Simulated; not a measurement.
Records of electronic-structure calculations.

## Generalised stacking fault on (110) of BePd (80 atoms): cost and accuracy of settings

The cell holds 80 atoms: 40 Be and 40 Pd. Its edges and angles: a = 5.626 Å, b = 7.956 Å, c = 20.057 Å, α = 90.0°, β = 82.6°, γ = 90.0°. It derives from BePd (CsCl-type). CsCl-type BePd (a = 2.813 A), cell with z along [110], 2 x 2 x 5 periods; the third cell vector is tilted by 0.917 of [001] and lengthened by 0 A, so the cell holds one fault; displaced by a Gaussian of 0.01 A. The structure's axis is c.

```
method                      : Kohn-Sham DFT, PBE, PAW (set soft_2), plane waves (and 3 further levels or steps)
program                     : unnamed code
settings of one run         : cutoff 420 eV, 4×3×1 k-mesh, Methfessel-Paxton occupations, smearing width 0.15 eV, threads 4, repeats 1×1×1
cost                        : 7 runs, 21 min in all on 4 threads of Arm Neoverse V2, shared host (the runs of this entry)
notes                       : The program’s warnings: slots ram shed. 28 levels are partly filled, by over 2 % (on the run’s k-points), as in a metal. The geometry was built by rule, was displaced at random and isn’t relaxed at this level: its force components are 0.11 eV/Å r.m.s. The host structure and its lattice constant were typed by rule, without a check against the phase diagram.
free energy per atom        : -3533.3761 eV/atom
density                     : 8.611 g/cm³
pressure                    : 3.335 GPa
r.m.s. force component      : 0.1094 eV/Å
wall time of the 6 DFT runs : 21 min
```

No finished run tests a higher cutoff or a denser k-mesh on its own, so convergence there is open, and in a cell without a clear gap sampling can be the largest error. Of the numerical variants, support functions low (0.51 %) and support functions medium (0.51 %) stay within 1 % of the reference; cutoff 300 eV (2.4 %) and Γ point alone (70 %) lie over 1 %. The change to functional r2SCAN (500 eV) moves the forces by 1.5 meV/Å r.m.s. (1.4 %).

[Logs are printed without paths, hosts, clocks, repeated set-up lines and the standing remarks that a program may print on its own settings, such as how far it seeks lower states.]

[Hosts, paths, dates, database ids (printed as entryN), source tags and the programs' standing remarks are cut or masked in the printed files.]
